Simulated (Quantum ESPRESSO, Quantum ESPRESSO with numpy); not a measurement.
# GaN: strain of the first free axis against imposed strain, fitted and tested on a withheld row

System: GaN, 1 Ga and 1 N in the cell. From the study “GaN under uniaxial strain along [110]”.

Method: DFT PBE, scalar-relativistic, plane waves, PseudoDojo norm-conserving pseudopotentials, table sr-pbe-0.4.1-standard (Quantum ESPRESSO 7.5). Settings shared by all rows: cutoff 84 Ry, 8×8×8 k-mesh. Under compression the gap changes by -18 meV for each per cent of compression (line through 5 points, worst residual 2 meV). Under tension the gap changes by -67 meV for each per cent of tension (line through 5 points, worst residual 0 meV). The strain splits the valence top: the next level lies 59 meV below it at -1 % and 21 meV below it at +1 %. Without spin–orbit coupling, spacings that are not well above its splitting, and the hole masses, are not those of the real crystal. Semilocal functionals usually give gaps that are too small, and light masses that are too light along with them. Spin–orbit coupling is left out, which can shift and split bands of the heavier elements.

Strain along [110] imposed, the two axes across it free; first free axis [1-10], second [001].

Computed values, one withheld:

```tsv
imposed strain	strain of the first free axis
-0.02	-0.00137
-0.015	-0.00104
-0.01	-0.00070
-0.005	-0.00033
0	0.00000
0.005	0.00041
0.01	0.00079
0.015	0.00118
0.02	?
```

What strain of the first free axis should the row at imposed strain = 0.02 hold? Fit a suitable law to the other rows.

**Law.** Within linear elasticity a free axis answers in proportion to the imposed strain x; a constant takes up the residual stress of the start and a quadratic term the anharmonic part. In symbols, η = c0 + c1 x + c2 x².

**Fit.** Least squares on 8 rows gives c0 = 2.2024e-5, c1 = 0.074119 and c2 = 0.22381.

```tsv
imposed strain	computed	fit	computed − fit
-0.02	-0.00137	-0.001371	0.000001
-0.015	-0.00104	-0.001039	-0.000001
-0.01	-0.00070	-0.000697	-0.000003
-0.005	-0.00033	-0.000343	0.000013
0	0.00000	0.000022	-0.000022
0.005	0.00041	0.000398	0.000012
0.01	0.00079	0.000786	0.000004
0.015	0.00118	0.001184	-0.000004
```

The ratio is c1 = 0.0741, so this axis, [1-10], follows the sign of the imposed strain: a negative Poisson ratio.

**Prediction.** At imposed strain = 0.02 the law predicts 0.001594. The computed value is 0.00158, 0.000014 below the prediction (0.9 % of it). The row lies beyond the fitted rows, so this is an extrapolation. The miss is 1.4 times the rms residual of the fit, 0.000010.

Wall times in the study that this comes from, which may hold more runs than are used here (Quantum ESPRESSO's pw.x, PBE, GaN, 2 atoms, cutoff 84 Ry), all on 4 MPI ranks of Arm Neoverse V2, shared host:

| run | k-mesh | dense mesh | runs | wall time |
| --- | --- | --- | --- | --- |
| SCF | 8×8×8 | – | 3 | 3.4 to 4.8 s each |
| cell relaxation | 8×8×8 | – | 1 | 15 s |
| states at fixed density | 16×16×16 | 16×16×16 | 1 | 9.5 s |
| bands at fixed density | – | – | 18 | 3.9 to 9.8 s each |
| relaxation of atoms | 8×8×8 | – | 18 | 19 to 28 s each |
| states at fixed density | 8×8×8 | 8×8×8 | 8 | 6.6 to 7.2 s each |

Each time is that of one step. Some steps read the files of earlier runs, which need not all be listed here.

[Launcher and loader lines and one remark on files are left out of these logs.]

[Logs are printed without paths, hosts, clocks, repeated set-up lines and the standing remarks that a program may print on its own settings, such as how far it seeks lower states.]

[Hosts, paths, dates, database ids (printed as entryN), source tags and the programs' standing remarks are cut or masked in the printed files.]
